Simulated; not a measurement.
## Al_i (6-fold void) (0) in a 72-atom cell of AlGaN2 (P3m1)

Wanted: the geometry of Al_i (6-fold void) at charge 0 in AlGaN2 (P3m1), and the states that it brings. We take a cell of 72 host atoms with 1 Al put in.

Method: plane-wave PAW DFT, PBEsol and r2SCAN; relaxation and single points of a defect supercell.

**1. Set-up**

The cell holds 73 atoms: 19 Al, 18 Ga and 36 N. Its edges and angles: a = 9.440 Å, b = 9.440 Å, c = 10.193 Å, α = 90.0°, β = 90.0°, γ = 120.0°. It derives from AlGaN2 (space group P3m1). Nearest the centre at fractional (0.209, 0.271, 0.152): Al73 at 0.00 Å, N3 at 1.86 Å, N11 at 1.86 Å, Al37 at 1.86 Å, Ga2 at 1.86 Å, Ga10 at 1.86 Å, N36 at 1.93 Å, N51 at 2.80 Å.

Structure file:

```xyz
73
Lattice="9.4401 0.0000 0.0000 -4.7200 8.1753 0.0000 0.0000 0.0000 10.1926" Properties=species:S:1:pos:R:3 pbc="T T T"
Al    0.0000    0.0000    5.0939
Ga    1.5733    0.9084    2.5339
N     1.5733    0.9084    0.5736
N     0.0000    0.0000    3.1959
Al    0.0000    0.0000   10.1902
Ga    1.5733    0.9084    7.6302
N     1.5733    0.9084    5.6700
N     0.0000    0.0000    8.2923
Al   -1.5733    2.7251    5.0939
Ga    0.0000    3.6335    2.5339
N     0.0000    3.6335    0.5736
N    -1.5733    2.7251    3.1959
Al   -1.5733    2.7251   10.1902
Ga    0.0000    3.6335    7.6302
N     0.0000    3.6335    5.6700
N    -1.5733    2.7251    8.2923
Al   -3.1467    5.4502    5.0939
Ga   -1.5733    6.3586    2.5339
N    -1.5733    6.3586    0.5736
N    -3.1467    5.4502    3.1959
Al   -3.1467    5.4502   10.1902
Ga   -1.5733    6.3586    7.6302
N    -1.5733    6.3586    5.6700
N    -3.1467    5.4502    8.2923
Al    3.1467    0.0000    5.0939
Ga    4.7200    0.9084    2.5339
N     4.7200    0.9084    0.5736
N     3.1467    0.0000    3.1959
Al    3.1467    0.0000   10.1902
Ga    4.7200    0.9084    7.6302
N     4.7200    0.9084    5.6700
N     3.1467    0.0000    8.2923
Al    1.5733    2.7251    5.0939
Ga    3.1467    3.6335    2.5339
N     3.1467    3.6335    0.5736
N     1.5733    2.7251    3.1959
Al    1.5733    2.7251   10.1902
Ga    3.1467    3.6335    7.6302
N     3.1467    3.6335    5.6700
N     1.5733    2.7251    8.2923
Al    0.0000    5.4502    5.0939
Ga    1.5733    6.3586    2.5339
N     1.5733    6.3586    0.5736
N     0.0000    5.4502    3.1959
Al    0.0000    5.4502   10.1902
Ga    1.5733    6.3586    7.6302
N     1.5733    6.3586    5.6700
N     0.0000    5.4502    8.2923
Al    6.2934    0.0000    5.0939
Ga    7.8667    0.9084    2.5339
N     7.8667    0.9084    0.5736
N     6.2934    0.0000    3.1959
Al    6.2934    0.0000   10.1902
Ga    7.8667    0.9084    7.6302
N     7.8667    0.9084    5.6700
N     6.2934    0.0000    8.2923
Al    4.7200    2.7251    5.0939
Ga    6.2934    3.6335    2.5339
N     6.2934    3.6335    0.5736
N     4.7200    2.7251    3.1959
Al    4.7200    2.7251   10.1902
Ga    6.2934    3.6335    7.6302
N     6.2934    3.6335    5.6700
N     4.7200    2.7251    8.2923
Al    3.1467    5.4502    5.0939
Ga    4.7200    6.3586    2.5339
N     4.7200    6.3586    0.5736
N     3.1467    5.4502    3.1959
Al    3.1467    5.4502   10.1902
Ga    4.7200    6.3586    7.6302
N     4.7200    6.3586    5.6700
N     3.1467    5.4502    8.2923
Al    0.6945    2.2177    1.5518
```

Known beforehand: the electronic dielectric constant, (5.11, 5.11, 5.28), and the static one, (9.11, 9.11, 10.27), from a response run on this crystal (DFPT, PBEsol) at that run's own cell.

The cell's shortest repeat is 9.4 Å.

The total moment is held at 1 μB.

**2. Relaxation, PBEsol**

Random displacements of about 0.05 Å break the site symmetry at the start, so that the relaxation can reach a distorted minimum if there is one. Forces are taken at one point at (¼, ¼, ¼). The electron count is odd, so at least one spin is unpaired; this run locks the moment at 1 μB.

Contents of q0_M1.relax/input.yaml:

```yaml
crystal:
  lattice:
    - [9.44005648, 0.0, 0.0]
    - [-4.72002824, 8.17532872, 0.0]
    - [0.0, 0.0, 10.19263602]
  atoms:
    - { symbol: Al, position: [0.0, 0.0, 0.49976451] }
    - { symbol: Ga, position: [0.22222222, 0.11111111, 0.24860215] }
    - { symbol: "N", position: [0.22222222, 0.11111111, 0.05627952] }
    - { symbol: "N", position: [0.0, 0.0, 0.31355382] }
    - { symbol: Al, position: [0.0, 0.0, 0.99976451] }
    - { symbol: Ga, position: [0.22222222, 0.11111111, 0.74860215] }
    - { symbol: "N", position: [0.22222222, 0.11111111, 0.55627952] }
    - { symbol: "N", position: [0.0, 0.0, 0.81355382] }
    - { symbol: Al, position: [0.0, 0.33333333, 0.49976451] }
    - { symbol: Ga, position: [0.22222222, 0.44444444, 0.24860215] }
    - { symbol: "N", position: [0.22222222, 0.44444444, 0.05627952] }
    - { symbol: "N", position: [0.0, 0.33333333, 0.31355382] }
    - { symbol: Al, position: [0.0, 0.33333333, 0.99976451] }
    - { symbol: Ga, position: [0.22222222, 0.44444444, 0.74860215] }
    - { symbol: "N", position: [0.22222222, 0.44444444, 0.55627952] }
    - { symbol: "N", position: [0.0, 0.33333333, 0.81355382] }
    - { symbol: Al, position: [0.0, 0.66666667, 0.49976451] }
    - { symbol: Ga, position: [0.22222222, 0.77777778, 0.24860215] }
    - { symbol: "N", position: [0.22222222, 0.77777778, 0.05627952] }
    - { symbol: "N", position: [0.0, 0.66666667, 0.31355382] }
    - { symbol: Al, position: [0.0, 0.66666667, 0.99976451] }
    - { symbol: Ga, position: [0.22222222, 0.77777778, 0.74860215] }
    - { symbol: "N", position: [0.22222222, 0.77777778, 0.55627952] }
    - { symbol: "N", position: [0.0, 0.66666667, 0.81355382] }
    - { symbol: Al, position: [0.33333333, 0.0, 0.49976451] }
    - { symbol: Ga, position: [0.55555556, 0.11111111, 0.24860215] }
    - { symbol: "N", position: [0.55555556, 0.11111111, 0.05627952] }
    - { symbol: "N", position: [0.33333333, 0.0, 0.31355382] }
    - { symbol: Al, position: [0.33333333, 0.0, 0.99976451] }
    - { symbol: Ga, position: [0.55555556, 0.11111111, 0.74860215] }
    - { symbol: "N", position: [0.55555556, 0.11111111, 0.55627952] }
    - { symbol: "N", position: [0.33333333, 0.0, 0.81355382] }
    - { symbol: Al, position: [0.33333333, 0.33333333, 0.49976451] }
    - { symbol: Ga, position: [0.55555556, 0.44444444, 0.24860215] }
    - { symbol: "N", position: [0.55555556, 0.44444444, 0.05627952] }
    - { symbol: "N", position: [0.33333333, 0.33333333, 0.31355382] }
    - { symbol: Al, position: [0.33333333, 0.33333333, 0.99976451] }
    - { symbol: Ga, position: [0.55555556, 0.44444444, 0.74860215] }
    - { symbol: "N", position: [0.55555556, 0.44444444, 0.55627952] }
    - { symbol: "N", position: [0.33333333, 0.33333333, 0.81355382] }
    - { symbol: Al, position: [0.33333333, 0.66666667, 0.49976451] }
    - { symbol: Ga, position: [0.55555556, 0.77777778, 0.24860215] }
    - { symbol: "N", position: [0.55555556, 0.77777778, 0.05627952] }
    - { symbol: "N", position: [0.33333333, 0.66666667, 0.31355382] }
    - { symbol: Al, position: [0.33333333, 0.66666667, 0.99976451] }
    - { symbol: Ga, position: [0.55555556, 0.77777778, 0.74860215] }
    - { symbol: "N", position: [0.55555556, 0.77777778, 0.55627952] }
    - { symbol: "N", position: [0.33333333, 0.66666667, 0.81355382] }
    - { symbol: Al, position: [0.66666667, 0.0, 0.49976451] }
    - { symbol: Ga, position: [0.88888889, 0.11111111, 0.24860215] }
    - { symbol: "N", position: [0.88888889, 0.11111111, 0.05627952] }
    - { symbol: "N", position: [0.66666667, 0.0, 0.31355382] }
    - { symbol: Al, position: [0.66666667, 0.0, 0.99976451] }
    - { symbol: Ga, position: [0.88888889, 0.11111111, 0.74860215] }
    - { symbol: "N", position: [0.88888889, 0.11111111, 0.55627952] }
    - { symbol: "N", position: [0.66666667, 0.0, 0.81355382] }
    - { symbol: Al, position: [0.66666667, 0.33333333, 0.49976451] }
    - { symbol: Ga, position: [0.88888889, 0.44444444, 0.24860215] }
    - { symbol: "N", position: [0.88888889, 0.44444444, 0.05627952] }
    - { symbol: "N", position: [0.66666667, 0.33333333, 0.31355382] }
    - { symbol: Al, position: [0.66666667, 0.33333333, 0.99976451] }
    - { symbol: Ga, position: [0.88888889, 0.44444444, 0.74860215] }
    - { symbol: "N", position: [0.88888889, 0.44444444, 0.55627952] }
    - { symbol: "N", position: [0.66666667, 0.33333333, 0.81355382] }
    - { symbol: Al, position: [0.66666667, 0.66666667, 0.49976451] }
    - { symbol: Ga, position: [0.88888889, 0.77777778, 0.24860215] }
    - { symbol: "N", position: [0.88888889, 0.77777778, 0.05627952] }
    - { symbol: "N", position: [0.66666667, 0.66666667, 0.31355382] }
    - { symbol: Al, position: [0.66666667, 0.66666667, 0.99976451] }
    - { symbol: Ga, position: [0.88888889, 0.77777778, 0.74860215] }
    - { symbol: "N", position: [0.88888889, 0.77777778, 0.55627952] }
    - { symbol: "N", position: [0.66666667, 0.66666667, 0.81355382] }
    - { symbol: Al, position: [0.209209, 0.271271, 0.152244] }
  host:
    repeats: [3, 3, 2]
    atoms:
      - { symbol: Al, position: [0.0, 0.0, 0.99952902] }
      - { symbol: Ga, position: [0.66666667, 0.33333333, 0.4972043] }
      - { symbol: "N", position: [0.66666667, 0.33333333, 0.11255905] }
      - { symbol: "N", position: [0.0, 0.0, 0.62710764] }
basis:
  ecutwfc: 420
  xc_grid: 2
hamiltonian:
  xc: pbesol
kpoints:
  mp_grid: { grid: [1, 1, 1], shift: [0.25, 0.25, 0.25] }
magnetization:
  spin_polarized: true
  initial_magnetization: 1
  spin_locking: { lock_magnetization: hard }
scf:
  occupations: { method: fixed }
  max_iter: 80
output:
  forces: true
  charged_corrections:
    epsilon: [5.11, 5.11, 5.28]
    static_epsilon: [9.11, 9.11, 10.27]
    defect_position: [0.209209, 0.271271, 0.152244]
relax:
  f_tol: 0.02
  max_steps: 80
  random_displacement: { amplitude: 0.05, seed: 3783 }
checkpoint:
  write: "../q0_M1.relax.run"
  compress: false
  write_wavefunctions: true
  write_every: 100000
```

Run with:

```sh
dft run input.yaml --threads 4 --pin off --max-ram 7536MiB --backend cpu --events-out ev --progress --plain --runs-dir out
```

Numbers of over 12 decimals in the logs are rounded to 6 here.

The program printed:

```text
[... repeated set-up lines and file paths are left out, and long positions are rounded to six places ...]
Engine: dft, aarch64-unknown-linux-gnu
Pseudopotentials: kind: paw
Pseudopotential: Al, paw, valence charge 3, recommended cutoff 420 eV (normal), Al.paw
Pseudopotential: Ga, paw, valence charge 13, recommended cutoff 420 eV (normal), Ga.paw
Pseudopotential: N, paw, valence charge 5, recommended cutoff 420 eV (normal), N.paw
Functional definition: PBEsol
  exchange = pbesol_x
  correlation = pbesol_c
Crystal: 73 atoms, lattice volume = 786.622 Å³
Basis set: ecut = 420 eV, 15335 PW (Γ), exchange–correlation on 128×128×144 points (8 copies of the dense FFT grid, shifted against one another)
Bands: 309, of which v1, the nominal top of the filled ones, is band 236 counted from 1 (235 counted from 0)
Symmetry: 1 space group operations
k-points: 1
Non-local potential: Al, projectors of the file, l = 0: 2, l = 1: 2, l = 2: 1
Non-local potential: Ga, projectors of the file, l = 0: 2, l = 1: 2, l = 2: 3, l = 3: 1
Non-local potential: N, projectors of the file, l = 0: 2, l = 1: 2, l = 2: 1
PAW form: soft (Blöchl's): semilocal exchange-correlation on the pseudo side does not see the compensation charge
PAW frozen core: Al, regenerated for the run's functional, and the local potential with it (the file was generated under x = pbe(κ = 0.804, μ = 0.219515), c = pbe(β = 0.066725))
PAW frozen core: Ga, regenerated for the run's functional, and the local potential with it (the file was generated under x = pbe(κ = 0.804, μ = 0.219515), c = pbe(β = 0.066725))
PAW frozen core: N, regenerated for the run's functional, and the local potential with it (the file was generated under x = pbe(κ = 0.804, μ = 0.219515), c = pbe(β = 0.066725))
PAW one-centre angular grid: Al, 110 points (default); XC on 64 Gauss nodes
PAW one-centre angular grid: Ga, 590 points (default); XC on 64 Gauss nodes
PAW one-centre angular grid: N, 110 points (default); XC on 64 Gauss nodes
Initial density: superposition of atomic densities (chi_scale 0.1, normalization cell, long waves kept (reshape's long-wave potential 0.19 eV rms))
Starting moments: Σ|m| = 1 μB on 73 of 73 sites
Initial wavefunctions: pseudopotential atomic-orbital guess
Functional: x = pbesol(κ = 0.804, μ = 0.123457), c = pbesol(β = 0.046)
SCF iter   1: F=—  HF=-91059.316572 eV  |F-HF|=—  |Δ(HF+E_count)|=         —  Δρ=5.67e-2 (↑5.66e-2 ↓5.67e-2)  dr2=1.11e2  dr2_m=1.91e-1  M=1.000 μB ∫|m|=1.030 μB  β_m=0.30  ethr=3.10e-3  ⟨swp⟩=5.0  Hψ=2044  notcnv=0  defer=142
preconditioner: auto → Resta (q_TF=auto, 2.505 Å⁻¹)  ε∞=4.1  [insulator: Δε(μ)=0.786 eV  Ē_g=16.423 eV  n_scr=212 (ndim 8)  ℏωp=28.7 eV  f_vac=0.000  ε∞_Penn≈4.1]
spin=Collinear: Resta preconditioning applied to the charge; magnetization (m = ρ↑ − ρ↓) channel mixes plain (no charge-response kernel on spin).
SCF iter   2: F=—  HF=-91035.544092 eV  |F-HF|=—  |Δ(HF+E_count)|=    2.38e1  Δρ=3.17e-2 (↑3.15e-2 ↓3.17e-2)  dr2=3.35e1  dr2_m=9.07e-2  M=1.000 μB ∫|m|=1.024 μB  β_m=0.46  ethr=3.10e-3  ⟨swp⟩=3.0  Hψ=1118  notcnv=0  defer=141
SCF iter   3: F=—  HF=-91025.954995 eV  |F-HF|=—  |Δ(HF+E_count)|=    9.59e0  Δρ=1.11e-2 (↑1.09e-2 ↓1.11e-2)  dr2=2.48e0  dr2_m=3.48e-3  M=1.000 μB ∫|m|=1.030 μB  β_m=0.64  ethr=3.10e-3  ⟨swp⟩=3.0  Hψ=1298  notcnv=0  defer=136
SCF iter   4: F=—  HF=-91025.357255 eV  |F-HF|=—  |Δ(HF+E_count)|=   5.98e-1  Δρ=2.68e-3 (↑2.68e-3 ↓2.55e-3)  dr2=2.09e-1  dr2_m=9.65e-4  M=1.000 μB ∫|m|=1.052 μB  β_m=0.67  ethr=5.26e-4  ⟨swp⟩=2.5  Hψ=749  notcnv=0  defer=142
SCF iter   5: F=—  HF=-91025.353990 eV  |F-HF|=—  |Δ(HF+E_count)|=   3.27e-3  Δρ=1.04e-3 (↑1.04e-3 ↓1.04e-3)  dr2=2.35e-2  dr2_m=4.63e-5  M=1.000 μB ∫|m|=1.054 μB  β_m=0.73  ethr=4.44e-5  ⟨swp⟩=3.0  Hψ=959  notcnv=0  defer=143
SCF iter   6: F=—  HF=-91025.357732 eV  |F-HF|=—  |Δ(HF+E_count)|=   3.74e-3  Δρ=3.88e-4 (↑3.74e-4 ↓3.88e-4)  dr2=4.33e-3  dr2_m=4.54e-6  M=1.000 μB ∫|m|=1.055 μB  β_m=0.73  ethr=4.99e-6  ⟨swp⟩=2.5  Hψ=957  notcnv=0  defer=143
SCF iter   7: F=—  HF=-91025.358426 eV  |F-HF|=—  |Δ(HF+E_count)|=   6.94e-4  Δρ=9.46e-5 (↑9.04e-5 ↓9.46e-5)  dr2=2.53e-4  dr2_m=6.35e-7  M=1.000 μB ∫|m|=1.055 μB  β_m=0.72  ethr=9.18e-7  ⟨swp⟩=2.0  Hψ=1091  notcnv=0  defer=143
SCF iter   8: F=—  HF=-91025.358452 eV  |F-HF|=—  |Δ(HF+E_count)|=   2.63e-5  Δρ=4.75e-5 (↑4.75e-5 ↓4.52e-5)  dr2=5.76e-5  dr2_m=2.61e-7  M=1.000 μB ∫|m|=1.055 μB  β_m=0.77  ethr=5.38e-8  ⟨swp⟩=2.0  Hψ=952  notcnv=0  defer=143
SCF iter   9: F=—  HF=-91025.358465 eV  |F-HF|=—  |Δ(HF+E_count)|=   1.29e-5  Δρ=1.81e-5 (↑1.81e-5 ↓1.79e-5)  dr2=1.08e-5  dr2_m=4.87e-8  M=1.000 μB ∫|m|=1.055 μB  β_m=0.84  ethr=1.22e-8  ⟨swp⟩=2.0  Hψ=952  notcnv=0  defer=143
SCF iter  10: F=-91025.358466 eV  HF=-91025.358470 eV  |F-HF|=3.56e-6  |Δ(HF+E_count)|=   4.57e-6  Δρ=1.07e-5 (↑1.06e-5 ↓1.07e-5)  dr2=3.46e-6  dr2_m=9.87e-9  M=1.000 μB ∫|m|=1.055 μB  ethr=2.12e-9  ⟨swp⟩=3.0  Hψ=1568  notcnv=0
SCF 1 converged in 10 iterations: F = -91025.358466 eV  dr2 = 3.46e-6
  greatest PAW one-centre occupation: 0.996 electrons in one spin orbital (limit 2), on the Ga atom at site 9 (counted from 0), in its partial waves of l = 2
[...]
relax step   5: F+E_penalty+E_count = -91035.27761960 eV  Δ(F+E_penalty+E_count) = -2.420e-1 eV  max|allowed force component| = 4.174e-1 eV/Å  Δτ_max = 0.0663 Å  (6 SCF iters, dr2 threshold 1.00e-4 eV, accepted)
relax step   6: F+E_penalty+E_count = -91035.33626400 eV  Δ(F+E_penalty+E_count) = -5.864e-2 eV  max|allowed force component| = 6.310e-1 eV/Å  Δτ_max = 0.2000 Å  (7 SCF iters, dr2 threshold 3.29e-5 eV, accepted)
relax step   7: F+E_penalty+E_count = -91035.43911937 eV  Δ(F+E_penalty+E_count) = -1.029e-1 eV  max|allowed force component| = 2.418e-1 eV/Å  Δτ_max = 0.0300 Å  (5 SCF iters, dr2 threshold 1.00e-4 eV, accepted)
relax step   8: F+E_penalty+E_count = -91035.54419132 eV  Δ(F+E_penalty+E_count) = -1.051e-1 eV  max|allowed force component| = 3.583e-1 eV/Å  Δτ_max = 0.2000 Å  (7 SCF iters, dr2 threshold 8.58e-6 eV, accepted)
relax step   9: F+E_penalty+E_count = -91035.57515187 eV  Δ(F+E_penalty+E_count) = -3.096e-2 eV  max|allowed force component| = 4.689e-1 eV/Å  Δτ_max = 0.0869 Å  (6 SCF iters, dr2 threshold 1.89e-5 eV, accepted)
relax step  10: F+E_penalty+E_count = -91035.55592248 eV  Δ(F+E_penalty+E_count) = +1.923e-2 eV  max|allowed force component| = 4.328e-1 eV/Å  Δτ_max = 0.2000 Å  (7 SCF iters, dr2 threshold 1.00e-4 eV, rejected (line search))
relax step  11: F+E_penalty+E_count = -91035.47955886 eV  Δ(F+E_penalty+E_count) = +9.559e-2 eV  max|allowed force component| = 1.693e0 eV/Å  Δτ_max = 0.1000 Å  (9 SCF iters, rejected (line search))
relax step  12: F+E_penalty+E_count = -91035.61281379 eV  Δ(F+E_penalty+E_count) = -3.766e-2 eV  max|allowed force component| = 8.821e-2 eV/Å  Δτ_max = 0.0483 Å  (9 SCF iters, accepted)
relax step  13: F+E_penalty+E_count = -91035.61462552 eV  Δ(F+E_penalty+E_count) = -1.812e-3 eV  max|allowed force component| = 4.145e-2 eV/Å  Δτ_max = 0.0247 Å  (7 SCF iters, dr2 threshold 4.86e-7 eV, accepted)
relax step  14: F+E_penalty+E_count = -91035.61468620 eV  Δ(F+E_penalty+E_count) = -6.068e-5 eV  max|allowed force component| = 3.400e-2 eV/Å  Δτ_max = 0.0119 Å  (7 SCF iters, accepted)
[...]
relax step  15: F+E_penalty+E_count = -91035.61565081 eV  Δ(F+E_penalty+E_count) = -9.646e-4 eV  max|allowed force component| = 9.564e-3 eV/Å  Δτ_max = 0.0074 Å  (6 SCF iters, accepted)
NSCF: frozen V_eff on 1 k-points
the band table was solved once a step of the walk had ended and its energy, with any forces and stress, was formed, with the checks that follow a solve (2710 applications of the Hamiltonian). They found nothing against the state; [...]
SCF converged after 6 iterations
Stability checked in part: among states of this total moment the steps that led to this state did not find it unstable. No probe was made; neither looks for a lower state of another moment (fixed_total_moment; see scf.lower_state_search)
Magnetization: 1.0000 μB (236.0000 up, 235.0000 down)
Absolute magnetization: 1.1047 μB (∫|ρ↑−ρ↓|, with the PAW one-centre terms)
Spin contamination: 0.0026 ħ² per cell (⟨S²⟩ above its minimum at these occupations)
Per-site moments (μB) at R_I (Å): [(0.00155715, 0.760419), (0.043949, 0.798540), (0.067321, 0.783831), [... 70 left out ...]
Free energy (F): -91035.615651 eV
Harris-Foulkes:  -91035.615651 eV  (|F-HF|=4.22e-10)
Internal energy: -91035.615651 eV  (E = F + TS)
E sigma→0 (E₀):  -91035.615651 eV
Fermi energy:    11.816044 (↑ 11.816044, ↓ 10.899059) eV
--- Per-component energies (eV) ---
  E_band       = 89.699008
  E_kinetic    = 7351.444227
  E_local      = -46011.335322  (includes V_loc(G=0)·N_el)
  E_nonlocal   = 9574.352365
  E_hartree    = 20922.610464
  E_xc         = -4163.834847
  E_vxc        = -4390.350499  (∫ρ·V_xc dr)
  E_paw        = -48216.106604  (= ΣΔE_a)
  E_vpaw       = -8279.635244  (= ΣTr[D̂ρ^β])
  E_aug_tail   = 0.001997  (compensation charges beyond the density's cutoff)
  E_ewald      = -30509.656730
  E_core_change = 16.908800  (= ΣΔE_core)
  E_smearing   = -0.000000  (= −TS)
  E_closure    = -0.000000  (closes the sum)
  Σ components = -91035.615651   (vs F -91035.615651, Δ=0.00e0)
--- Forces (eV/Å), atoms counted from 1 ---
  atom   1  Al    -0.00168445     0.00011288     0.00071274
  atom   2  Ga     0.00382405     0.00587904    -0.00215133
  atom   3  N     -0.00359829     0.00035359    -0.00139416
  [... 1 atom left out ...]
  atom   5  Al     0.00584052     0.00039743    -0.00145297
  [... 4 atoms left out ...]
  atom  10  Ga     0.00956450     0.00339909     0.00326969
  atom  11  N     -0.00392792    -0.00071177    -0.00055850
  [... 1 atom left out ...]
  atom  13  Al     0.00059802     0.00694169    -0.00358464
  [... 22 atoms left out ...]
  atom  36  N     -0.00273377    -0.00187437    -0.00283642
  atom  37  Al     0.00471256    -0.00101208     0.00058821
  [... 13 atoms left out ...]
  atom  51  N     -0.00040603    -0.00090154     0.00548941
  [... 21 atoms left out ...]
  atom  73  Al     0.00514514    -0.00292806     0.00195567
  max |Σ_I F_I| component: 7.94e-5 eV/Å
--- Band table (eV) ---
  k-point 0 ↑: bands = ["-6.9745", "-6.7457", "-6.6502", "-6.5649", [... 301 left out ...] "17.8624", "17.9316", "17.9914", "18.0302"]
  k-point 0 ↓: bands = ["-6.9620", "-6.7358", "-6.6441", "-6.5513", [... 301 left out ...] "17.8776", "17.9437", "18.0109", "18.0468"]
--- Relaxed structure (15 steps of the walk, 13 accepted, 0 SCFs on fresh bases) ---
  F+E_penalty+E_count = -91035.61565081 eV   max|allowed force component| = 9.564e-3 eV/Å
  atoms:
    - { symbol: Al, position: [-0.005599, -0.004758, 0.513475] }
    - { symbol: Ga, position: [0.216014, 0.116976, 0.286059] }
    - { symbol: N, position: [0.227199, 0.126594, 0.011085] }
    [... 1 atom left out ...]
    - { symbol: Al, position: [-0.003111, -0.012735, 0.983402] }
    [... 4 atoms left out ...]
    - { symbol: Ga, position: [0.216933, 0.434882, 0.285264] }
    - { symbol: N, position: [0.226292, 0.434029, 0.009090] }
    [... 1 atom left out ...]
    - { symbol: Al, position: [-0.003586, 0.343500, 0.982794] }
    [... 22 atoms left out ...]
    - { symbol: N, position: [0.351537, 0.343078, 0.348827] }
    - { symbol: Al, position: [0.363626, 0.348968, 0.958981] }
    [... 13 atoms left out ...]
    - { symbol: N, position: [0.907213, 0.120443, 0.056133] }
    [... 21 atoms left out ...]
    - { symbol: Al, position: [0.147303, 0.241467, 0.116020] }
```

Run time: 4.8 min. Hardware: 4 threads of Arm Neoverse V2, shared host; peak memory 2.8 GiB.

(Continued in part 2 of 2.)

[Logs are printed without paths, hosts, clocks, repeated set-up lines and the standing remarks that a program may print on its own settings, such as how far it seeks lower states.]

[Hosts, paths, dates, database ids (printed as entryN), source tags and the programs' standing remarks are cut or masked in the printed files.]

[A defect's name tells the site on which it was built; relaxed atoms can leave that site.]

[For some hosts the program warned that the k-mesh of the response run may be too coarse for force constants and the static dielectric constant; such warnings are not shown here.]
